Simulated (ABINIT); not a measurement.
# CsSnBr3 (Pm-3m): a self-consistent loop beyond G0W0, cycle by cycle, part 2 of 4

Wanted: G0W0 and self-consistent gaps of CsSnBr3 (Pm-3m), with the cost of the cycles.

ABINIT 10.8.3; PBE and many-body steps on it, plane waves. Known limits of the many-body steps: not at the basis limit; mesh may overstate the screening; screening runs away on this mesh; no spin-orbit coupling; coarse k mesh.

So far. Step 4 (G0W0): The gap on the mesh goes from 0.50 eV to 1.70 eV, a correction of +1.20 eV. Step 5 (QSGW, cycle 1): Against G0W0 in ABINIT (2×2×2 mesh, 191 bands, screening to 108.8 eV, Godby-Needs plasmon pole), the gap moves by +0.228 eV.

### 6. Screening, 2×2×2 mesh, 191 bands, screening to 108.8 eV

This step: RPA screening on PBE, plane waves, norm-conserving pseudopotentials.

File run.abi:

```
acell 3*1.0 Angstrom
rprim 
  5.839005610000 0.000000000000 0.000000000000
  0.000000000000 5.839005610000 0.000000000000
  0.000000000000 0.000000000000 5.839005610000
ntypat 3
znucl 55 50 35
natom 5
typat 1 2 3 3 3
xred 
  0.000000000000 0.000000000000 0.000000000000
  0.500000000000 0.500000000000 0.500000000000
  0.500000000000 0.000000000000 0.500000000000
  0.500000000000 0.500000000000 0.000000000000
  0.000000000000 0.500000000000 0.500000000000
pp_dirpath "pseudos"
pseudos "Cs.upf, Sn.upf, Br.upf"
ecut 38
ngkpt 2 2 2
nshiftk 1
shiftk 0 0 0
kptopt 1
chksymbreak 0
istwfk *1
occopt 1
irdwfk 1
optdriver 3
nband 191
ecuteps 4
inclvkb 2
awtr 1
symchi 1
gwcalctyp 28
mbpt_sciss 1.669 eV
nqptdm 1
qptdm 
  0 0 0
indata_prefix "in"
outdata_prefix "out"
tmpdata_prefix "tmp"
```

On the command line:

```console
$ OMP_NUM_THREADS=1 mpirun -n 8 abinit run.abi > log
```

Output:

```text
.Version 10.8.3 of ABINIT. v10.8.2 released Aug 2026.

 Symmetries : space group Pm -3 m (#221); Bravais cP (primitive cubic)
[... echo of the input left out ...]
== DATASET  1 ==================================================================
-   mpi_nproc: 8, omp_nthreads: 1 (-1 if OMP is not activated)

--- !DatasetInfo
iteration_state: {dtset: 1, }
dimensions: {natom: 5, nkpt: 4, mband: 191, nsppol: 1, nspinor: 1, nspden: 1, mpw: 15155, }
cutoff_energies: {ecut:  38.0, pawecutdg:  -1.0, }
electrons: {nelect:   8.20000000E+01, charge:   0.00000000E+00, occopt:   1.00000000E+00, tsmear:   1.00000000E-02, }

 SCREENING: Calculation of the susceptibility and dielectric matrices

 Based on a program developped by R.W. Godby, V. Olevano, G. Onida, and L. Reining.
 Incorporated in ABINIT by V. Olevano, G.-M. Rignanese, and M. Torrent.
.Using double precision arithmetic ; gwpc =  8

[... cell and pseudopotentials left out ...]
--------------------------------------------------------------------------------

 ==== K-mesh for the wavefunctions ====
 Number of points in the irreducible wedge :     4
[... list of points left out ...]
 Together with 48 symmetry operations and time-reversal symmetry
 yields     8 points in the full Brillouin Zone.

 ==== Q-mesh for the screening function ====
 Number of points in the irreducible wedge :     4
[... list of points left out ...]
 Together with 48 symmetry operations and time-reversal symmetry
 yields     8 points in the full Brillouin Zone.

 setmesh: FFT mesh size selected  =    45x   45x   45
          total number of points  =        91125

 vcoul_init : cutoff-mode = AUXILIARY_FUNCTION
 q-points for optical limit:   1
     1)      0.000010    0.000020    0.000030

 Dielectric matrix will be calculated only for some
 selected q points provided by the user through the input variables
 nqptdm and qptdm

- screening: taking advantage of time-reversal symmetry
- Maximum band index for partially occupied states nbvw = 41
- Remaining bands to be divided among processors   nbcw = 150
- Number of bands treated by each node ~18

 rdqps: reading QP wavefunctions of the previous step
        looking for file in_QPS
 file not found, 1st iteration initialized with KS eigenelements

 screening : performing a first self-consistency
 update of the energies in W by a scissor operator
 applying a scissor operator of [eV] :   1.669

 Number of electrons calculated from density =   82.0000; Expected =   82.0000
 average of density, n =  0.061038
 r_s =    1.5756
 omega_plasma =   23.8317 [eV]

 calculating chi0 at frequencies [eV] :
  1    0.000000E+00    0.000000E+00
  2    0.000000E+00    2.383175E+01

--------------------------------------------------------------------------------
  q-point number  1        q = ( 0.000000, 0.000000, 0.000000) [r.l.u.]
--------------------------------------------------------------------------------
[... chi0 elements left out ...]
 For q-point:  0.000010 0.000020 0.000030
  dielectric constant =  33.8679
  dielectric constant without local fields =  37.0207

  Average fulfillment of the sum rule on Im[epsilon] for q-point    1 :     48.25  [%]
[... wings left out ...]
== END DATASET(S) ==============================================================
================================================================================

 -outvars: echo values of variables after computation  --------
           etotal      0.0000000000E+00
            nband         191
             nkpt           4
          spgroup         221
 [... the other variables as echoed above ...]

 Calculation completed.
```

Run time: 56 s. Hardware: 8 MPI ranks of Intel Xeon 6975P-C (Granite Rapids), shared host; peak memory 5.3 GiB.

This step gave:

```
ε∞ with local fields, on this mesh, along the program's q direction : 33.87
the same without local fields                                       : 37.02
plasma frequency                                                    : 23.83 eV
plane waves in the screening matrix                                 : 485
```

This screening uses the functional's bands under a rigid shift, the mean opening of the cycle before.

### 7. Screening, 2×2×2 mesh, 191 bands, screening to 108.8 eV

This step: RPA screening on PBE from quasiparticle energies and orbitals, plane waves, norm-conserving pseudopotentials.

Edit run.abi of step 6 so:

```diff
@@ -32,7 +32,9 @@
 symchi 1
+irdqps 1
 gwcalctyp 28
-mbpt_sciss 1.669 eV
-nqptdm 1
+nqptdm 3
 qptdm 
-  0 0 0
+  0.5000000000 0.0000000000 0.0000000000
+  0.5000000000 0.5000000000 0.0000000000
+  0.5000000000 0.5000000000 0.5000000000
 indata_prefix "in"
```

File mrgscr.stdin:

```
2
merged
q0_SCR
out_SCR
1
```

On the command line:

```console
$ OMP_NUM_THREADS=1 mpirun -n 8 abinit run.abi > log; mrgscr < mrgscr.stdin
```

Output:

```text
.Version 10.8.3 of ABINIT. v10.8.2 released Aug 2026.

 Symmetries : space group Pm -3 m (#221); Bravais cP (primitive cubic)
[... echo of the input left out ...]
== DATASET  1 ==================================================================
-   mpi_nproc: 8, omp_nthreads: 1 (-1 if OMP is not activated)

--- !DatasetInfo
iteration_state: {dtset: 1, }
dimensions: {natom: 5, nkpt: 4, mband: 191, nsppol: 1, nspinor: 1, nspden: 1, mpw: 15155, }
cutoff_energies: {ecut:  38.0, pawecutdg:  -1.0, }
[...]
q-point number  1        q = ( 0.500000, 0.000000, 0.000000) [r.l.u.]
--------------------------------------------------------------------------------
[... chi0 elements left out ...]
  Average fulfillment of the sum rule on Im[epsilon] for q-point    2 :     53.28  [%]

--------------------------------------------------------------------------------
  q-point number  2        q = ( 0.500000, 0.500000, 0.000000) [r.l.u.]
--------------------------------------------------------------------------------
[... chi0 elements left out ...]
  Average fulfillment of the sum rule on Im[epsilon] for q-point    3 :     51.90  [%]

 [... 1 further q-points ...]
```

Wall time 20 s (8 MPI ranks); peak memory 4.2 GiB; 2.6 min of CPU time.

This step gave:

- plasma frequency: 23.83 eV
- plane waves in the screening matrix: 485

This screening reads the quasiparticle levels of the cycle before.

### 8. QSGW, cycle 2

The corrected levels of the last cycle go back in.

This step: QSGW on PBE, plane waves, norm-conserving pseudopotentials.

Edit run.abi of step 7 so:

```diff
@@ -26,12 +26,10 @@
 irdwfk 1
-optdriver 3
+optdriver 4
 nband 191
-ecuteps 4
-inclvkb 2
-awtr 1
-symchi 1
-irdqps 1
 gwcalctyp 28
-nqptdm 3
-qptdm 
+ecutsigx 38
+symsigma 0
+nkptgw 4
+kptgw 
+  0.0000000000 0.0000000000 0.0000000000
   0.5000000000 0.0000000000 0.0000000000
@@ -39,2 +37,12 @@
   0.5000000000 0.5000000000 0.5000000000
+bdgw 
+  29 71
+  29 71
+  29 71
+  29 71
+ecuteps 4
+irdscr 1
+ppmodel 1
+irdqps 1
+rhoqpmix 0.3
 indata_prefix "in"
```

On the command line:

```console
$ OMP_NUM_THREADS=1 mpirun -n 8 abinit run.abi > log
```

Output:

```text
.Version 10.8.3 of ABINIT. v10.8.2 released Aug 2026.

 Symmetries : space group Pm -3 m (#221); Bravais cP (primitive cubic)
[... echo of the input left out ...]
== DATASET  1 ==================================================================
-   mpi_nproc: 8, omp_nthreads: 1 (-1 if OMP is not activated)

--- !DatasetInfo
iteration_state: {dtset: 1, }
dimensions: {natom: 5, nkpt: 4, mband: 191, nsppol: 1, nspinor: 1, nspden: 1, mpw: 15155, }
cutoff_energies: {ecut:  38.0, pawecutdg:  -1.0, }
[...]
.  kptgw no:  2; Maximum DeltaE = (   0.215  -0.000) for band index:  4
.  kptgw no:  3; Maximum DeltaE = (  -0.152  -0.000) for band index: 36
.  kptgw no:  4; Maximum DeltaE = (   0.195  -0.000) for band index:  4

== END DATASET(S) ==============================================================
================================================================================

 -outvars: echo values of variables after computation  --------
           etotal      0.0000000000E+00
            nband         191
             nkpt           4
          spgroup         221
 [... the other variables as echoed above ...]

 Calculation completed.
```

Wall time 2.8 min (8 MPI ranks); peak memory 10 GiB.

This step gave:

| Property | Result |
| --- | --- |
| quasiparticle gap on the mesh | 2.272 eV |
| gap of the density functional on the mesh | 0.5029 eV |
| k of the valence top | 0.5, 0.5, 0.5 |
| k of the conduction bottom | 0.5, 0.5, 0.5 |
| least direct quasiparticle gap on the computed points | 2.272 eV |

Against the cycle before, the gap moves by +0.341 eV.

### 9. Screening, 2×2×2 mesh, 191 bands, screening to 108.8 eV

This step: RPA screening on PBE, plane waves, norm-conserving pseudopotentials.

Edit run.abi of step 8 so:

```diff
@@ -26,23 +26,13 @@
 irdwfk 1
-optdriver 4
+optdriver 3
 nband 191
+ecuteps 4
+inclvkb 2
+awtr 1
+symchi 1
 gwcalctyp 28
-ecutsigx 38
-symsigma 0
-nkptgw 4
-kptgw 
-  0.0000000000 0.0000000000 0.0000000000
-  0.5000000000 0.0000000000 0.0000000000
-  0.5000000000 0.5000000000 0.0000000000
-  0.5000000000 0.5000000000 0.5000000000
-bdgw 
-  29 71
-  29 71
-  29 71
-  29 71
-ecuteps 4
-irdscr 1
-ppmodel 1
-irdqps 1
-rhoqpmix 0.3
+mbpt_sciss 2.026 eV
+nqptdm 1
+qptdm 
+  0 0 0
 indata_prefix "in"
```

Output:

```text
.Version 10.8.3 of ABINIT. v10.8.2 released Aug 2026.

 Symmetries : space group Pm -3 m (#221); Bravais cP (primitive cubic)
[... echo of the input left out ...]
== DATASET  1 ==================================================================
-   mpi_nproc: 8, omp_nthreads: 1 (-1 if OMP is not activated)

--- !DatasetInfo
iteration_state: {dtset: 1, }
dimensions: {natom: 5, nkpt: 4, mband: 191, nsppol: 1, nspinor: 1, nspden: 1, mpw: 15155, }
cutoff_energies: {ecut:  38.0, pawecutdg:  -1.0, }
[...]
[... chi0 elements left out ...]
 For q-point:  0.000010 0.000020 0.000030
  dielectric constant =  29.8869
  dielectric constant without local fields =  32.4282

  Average fulfillment of the sum rule on Im[epsilon] for q-point    1 :     48.91  [%]
[... wings left out ...]
== END DATASET(S) ==============================================================
================================================================================

 -outvars: echo values of variables after computation  --------
           etotal      0.0000000000E+00
            nband         191
             nkpt           4
          spgroup         221
 [... the other variables as echoed above ...]

 Calculation completed.
```

Wall time 50 s (8 MPI ranks); peak memory 5.3 GiB.

Numbers from this step:

| Quantity | Value |
| --- | --- |
| ε∞ with local fields, on this mesh, along the program's q direction | 29.89 |
| the same without local fields | 32.43 |
| plasma frequency | 23.83 eV |
| plane waves in the screening matrix | 485 |

This screening uses the functional's bands under a rigid shift, the mean opening of the cycle before.

### 10. Screening, 2×2×2 mesh, 191 bands, screening to 108.8 eV

This step: RPA screening on PBE from quasiparticle energies and orbitals, plane waves, norm-conserving pseudopotentials.

Edit run.abi of step 9 so:

```diff
@@ -32,7 +32,9 @@
 symchi 1
+irdqps 1
 gwcalctyp 28
-mbpt_sciss 2.026 eV
-nqptdm 1
+nqptdm 3
 qptdm 
-  0 0 0
+  0.5000000000 0.0000000000 0.0000000000
+  0.5000000000 0.5000000000 0.0000000000
+  0.5000000000 0.5000000000 0.5000000000
 indata_prefix "in"
```

mrgscr.stdin is that of step 7.

On the command line:

```console
$ OMP_NUM_THREADS=1 mpirun -n 8 abinit run.abi > log; mrgscr < mrgscr.stdin
```

Output:

```text
.Version 10.8.3 of ABINIT. v10.8.2 released Aug 2026.

 Symmetries : space group Pm -3 m (#221); Bravais cP (primitive cubic)
[... echo of the input left out ...]
== DATASET  1 ==================================================================
-   mpi_nproc: 8, omp_nthreads: 1 (-1 if OMP is not activated)

--- !DatasetInfo
iteration_state: {dtset: 1, }
dimensions: {natom: 5, nkpt: 4, mband: 191, nsppol: 1, nspinor: 1, nspden: 1, mpw: 15155, }
cutoff_energies: {ecut:  38.0, pawecutdg:  -1.0, }
[...]
q-point number  1        q = ( 0.500000, 0.000000, 0.000000) [r.l.u.]
--------------------------------------------------------------------------------
[... chi0 elements left out ...]
  Average fulfillment of the sum rule on Im[epsilon] for q-point    2 :     53.74  [%]

--------------------------------------------------------------------------------
  q-point number  2        q = ( 0.500000, 0.500000, 0.000000) [r.l.u.]
--------------------------------------------------------------------------------
[... chi0 elements left out ...]
  Average fulfillment of the sum rule on Im[epsilon] for q-point    3 :     52.31  [%]

 [... 1 further q-points ...]
```

The job ended after 23 s (8 MPI ranks; peak memory 4.2 GiB; 3 min of CPU time).

This step gave:

```yaml
plasma_frequency: 23.83 eV
plane_waves_in_the_screening_matrix: 485
```

This screening reads the quasiparticle levels of the cycle before.

### 11. QSGW, cycle 3

This step: QSGW on PBE, plane waves, norm-conserving pseudopotentials.

Edit run.abi of step 10 so:

```diff
@@ -26,12 +26,10 @@
 irdwfk 1
-optdriver 3
+optdriver 4
 nband 191
-ecuteps 4
-inclvkb 2
-awtr 1
-symchi 1
-irdqps 1
 gwcalctyp 28
-nqptdm 3
-qptdm 
+ecutsigx 38
+symsigma 0
+nkptgw 4
+kptgw 
+  0.0000000000 0.0000000000 0.0000000000
   0.5000000000 0.0000000000 0.0000000000
@@ -39,2 +37,12 @@
   0.5000000000 0.5000000000 0.5000000000
+bdgw 
+  29 71
+  29 71
+  29 71
+  29 71
+ecuteps 4
+irdscr 1
+ppmodel 1
+irdqps 1
+rhoqpmix 0.3
 indata_prefix "in"
```

On the command line:

```console
$ OMP_NUM_THREADS=1 mpirun -n 8 abinit run.abi > log
```

Output:

```text
.Version 10.8.3 of ABINIT. v10.8.2 released Aug 2026.

 Symmetries : space group Pm -3 m (#221); Bravais cP (primitive cubic)
[... echo of the input left out ...]
== DATASET  1 ==================================================================
-   mpi_nproc: 8, omp_nthreads: 1 (-1 if OMP is not activated)

--- !DatasetInfo
iteration_state: {dtset: 1, }
dimensions: {natom: 5, nkpt: 4, mband: 191, nsppol: 1, nspinor: 1, nspden: 1, mpw: 15155, }
cutoff_energies: {ecut:  38.0, pawecutdg:  -1.0, }
[...]
.  kptgw no:  2; Maximum DeltaE = (   0.032   0.000) for band index:  3
.  kptgw no:  3; Maximum DeltaE = (   0.014  -0.000) for band index:  3
.  kptgw no:  4; Maximum DeltaE = (   0.053  -0.000) for band index:  3

== END DATASET(S) ==============================================================
================================================================================

 -outvars: echo values of variables after computation  --------
           etotal      0.0000000000E+00
            nband         191
             nkpt           4
          spgroup         221
 [... the other variables as echoed above ...]

 Calculation completed.
```

Run time: 2.8 min. Hardware: 8 MPI ranks; peak memory 10 GiB.

This step gave:

```yaml
quasiparticle_gap_on_the_mesh: 2.288 eV
gap_of_the_density_functional_on_the_mesh: 0.5029 eV
k_of_the_valence_top: 0.5, 0.5, 0.5
k_of_the_conduction_bottom: 0.5, 0.5, 0.5
least_direct_quasiparticle_gap_on_the_computed_points: 2.288 eV
```

Against the cycle before, the gap moves by +0.016 eV.

### 12. Screening, 2×2×2 mesh, 191 bands, screening to 108.8 eV

This step: RPA screening on PBE, plane waves, norm-conserving pseudopotentials.

Edit run.abi of step 11 so:

```diff
@@ -26,23 +26,13 @@
 irdwfk 1
-optdriver 4
+optdriver 3
 nband 191
+ecuteps 4
+inclvkb 2
+awtr 1
+symchi 1
 gwcalctyp 28
-ecutsigx 38
-symsigma 0
-nkptgw 4
-kptgw 
-  0.0000000000 0.0000000000 0.0000000000
-  0.5000000000 0.0000000000 0.0000000000
-  0.5000000000 0.5000000000 0.0000000000
-  0.5000000000 0.5000000000 0.5000000000
-bdgw 
-  29 71
-  29 71
-  29 71
-  29 71
-ecuteps 4
-irdscr 1
-ppmodel 1
-irdqps 1
-rhoqpmix 0.3
+mbpt_sciss 2.026 eV
+nqptdm 1
+qptdm 
+  0 0 0
 indata_prefix "in"
```

Output:

```text
.Version 10.8.3 of ABINIT. v10.8.2 released Aug 2026.

 Symmetries : space group Pm -3 m (#221); Bravais cP (primitive cubic)
[... echo of the input left out ...]
== DATASET  1 ==================================================================
-   mpi_nproc: 8, omp_nthreads: 1 (-1 if OMP is not activated)

--- !DatasetInfo
iteration_state: {dtset: 1, }
dimensions: {natom: 5, nkpt: 4, mband: 191, nsppol: 1, nspinor: 1, nspden: 1, mpw: 15155, }
cutoff_energies: {ecut:  38.0, pawecutdg:  -1.0, }
[...]
[... chi0 elements left out ...]
 For q-point:  0.000010 0.000020 0.000030
  dielectric constant =  29.8869
  dielectric constant without local fields =  32.4282

  Average fulfillment of the sum rule on Im[epsilon] for q-point    1 :     48.91  [%]
[... wings left out ...]
== END DATASET(S) ==============================================================
================================================================================

 -outvars: echo values of variables after computation  --------
           etotal      0.0000000000E+00
            nband         191
             nkpt           4
          spgroup         221
 [... the other variables as echoed above ...]

 Calculation completed.
```

Wall time 54 s (8 MPI ranks); peak memory 5.2 GiB.

This step gave:

```yaml
eps_infinity_with_local_fields_on_this_mesh_along_the_program_s_q_direction: 29.89
the_same_without_local_fields: 32.43
plasma_frequency: 23.83 eV
plane_waves_in_the_screening_matrix: 485
```

This screening uses the functional's bands under a rigid shift, the mean opening of the cycle before.

### 13. Screening, 2×2×2 mesh, 191 bands, screening to 108.8 eV

This step: RPA screening on PBE from quasiparticle energies and orbitals, plane waves, norm-conserving pseudopotentials.

Edit run.abi of step 12 so:

```diff
@@ -32,7 +32,9 @@
 symchi 1
+irdqps 1
 gwcalctyp 28
-mbpt_sciss 2.026 eV
-nqptdm 1
+nqptdm 3
 qptdm 
-  0 0 0
+  0.5000000000 0.0000000000 0.0000000000
+  0.5000000000 0.5000000000 0.0000000000
+  0.5000000000 0.5000000000 0.5000000000
 indata_prefix "in"
```

mrgscr.stdin is that of step 10.

On the command line:

```console
$ OMP_NUM_THREADS=1 mpirun -n 8 abinit run.abi > log; mrgscr < mrgscr.stdin
```

Output:

```text
.Version 10.8.3 of ABINIT. v10.8.2 released Aug 2026.

 Symmetries : space group Pm -3 m (#221); Bravais cP (primitive cubic)
[... echo of the input left out ...]
== DATASET  1 ==================================================================
-   mpi_nproc: 8, omp_nthreads: 1 (-1 if OMP is not activated)

--- !DatasetInfo
iteration_state: {dtset: 1, }
dimensions: {natom: 5, nkpt: 4, mband: 191, nsppol: 1, nspinor: 1, nspden: 1, mpw: 15155, }
cutoff_energies: {ecut:  38.0, pawecutdg:  -1.0, }
[...]
q-point number  1        q = ( 0.500000, 0.000000, 0.000000) [r.l.u.]
--------------------------------------------------------------------------------
[... chi0 elements left out ...]
  Average fulfillment of the sum rule on Im[epsilon] for q-point    2 :     53.84  [%]

--------------------------------------------------------------------------------
  q-point number  2        q = ( 0.500000, 0.500000, 0.000000) [r.l.u.]
--------------------------------------------------------------------------------
[... chi0 elements left out ...]
  Average fulfillment of the sum rule on Im[epsilon] for q-point    3 :     52.41  [%]

 [... 1 further q-points ...]
```

Elapsed: 20 s, on 8 MPI ranks; peak memory 4.2 GiB.

This step gave:

| Item | Value |
| --- | --- |
| plasma frequency | 23.83 eV |
| plane waves in the screening matrix | 485 |

This screening reads the quasiparticle levels of the cycle before.

[end of part 2 of 4]

[Paths, hosts, dates, memory and timing lines, banners, echoed tables and standing remarks are left out of the program output.]

[Logs are printed without paths, hosts, clocks, repeated set-up lines and the standing remarks that a program may print on its own settings, such as how far it seeks lower states.]

[Runs of the session that timed out or met a known fault of the program may be left out.]

[Hosts, paths, dates, database ids (printed as entryN), source tags and the programs' standing remarks are cut or masked in the printed files.]

[G0W0 gaps are taken among the corrected bands and points alone; a level outside them can change the order at an edge.]

[Where the unnamed code stands beside ABINIT at settings called matched, ABINIT's density can come from a denser mesh and the files from another edition; pairs whose starting gaps differed by over 0.03 eV were left out, so agreement reads better than it is.]
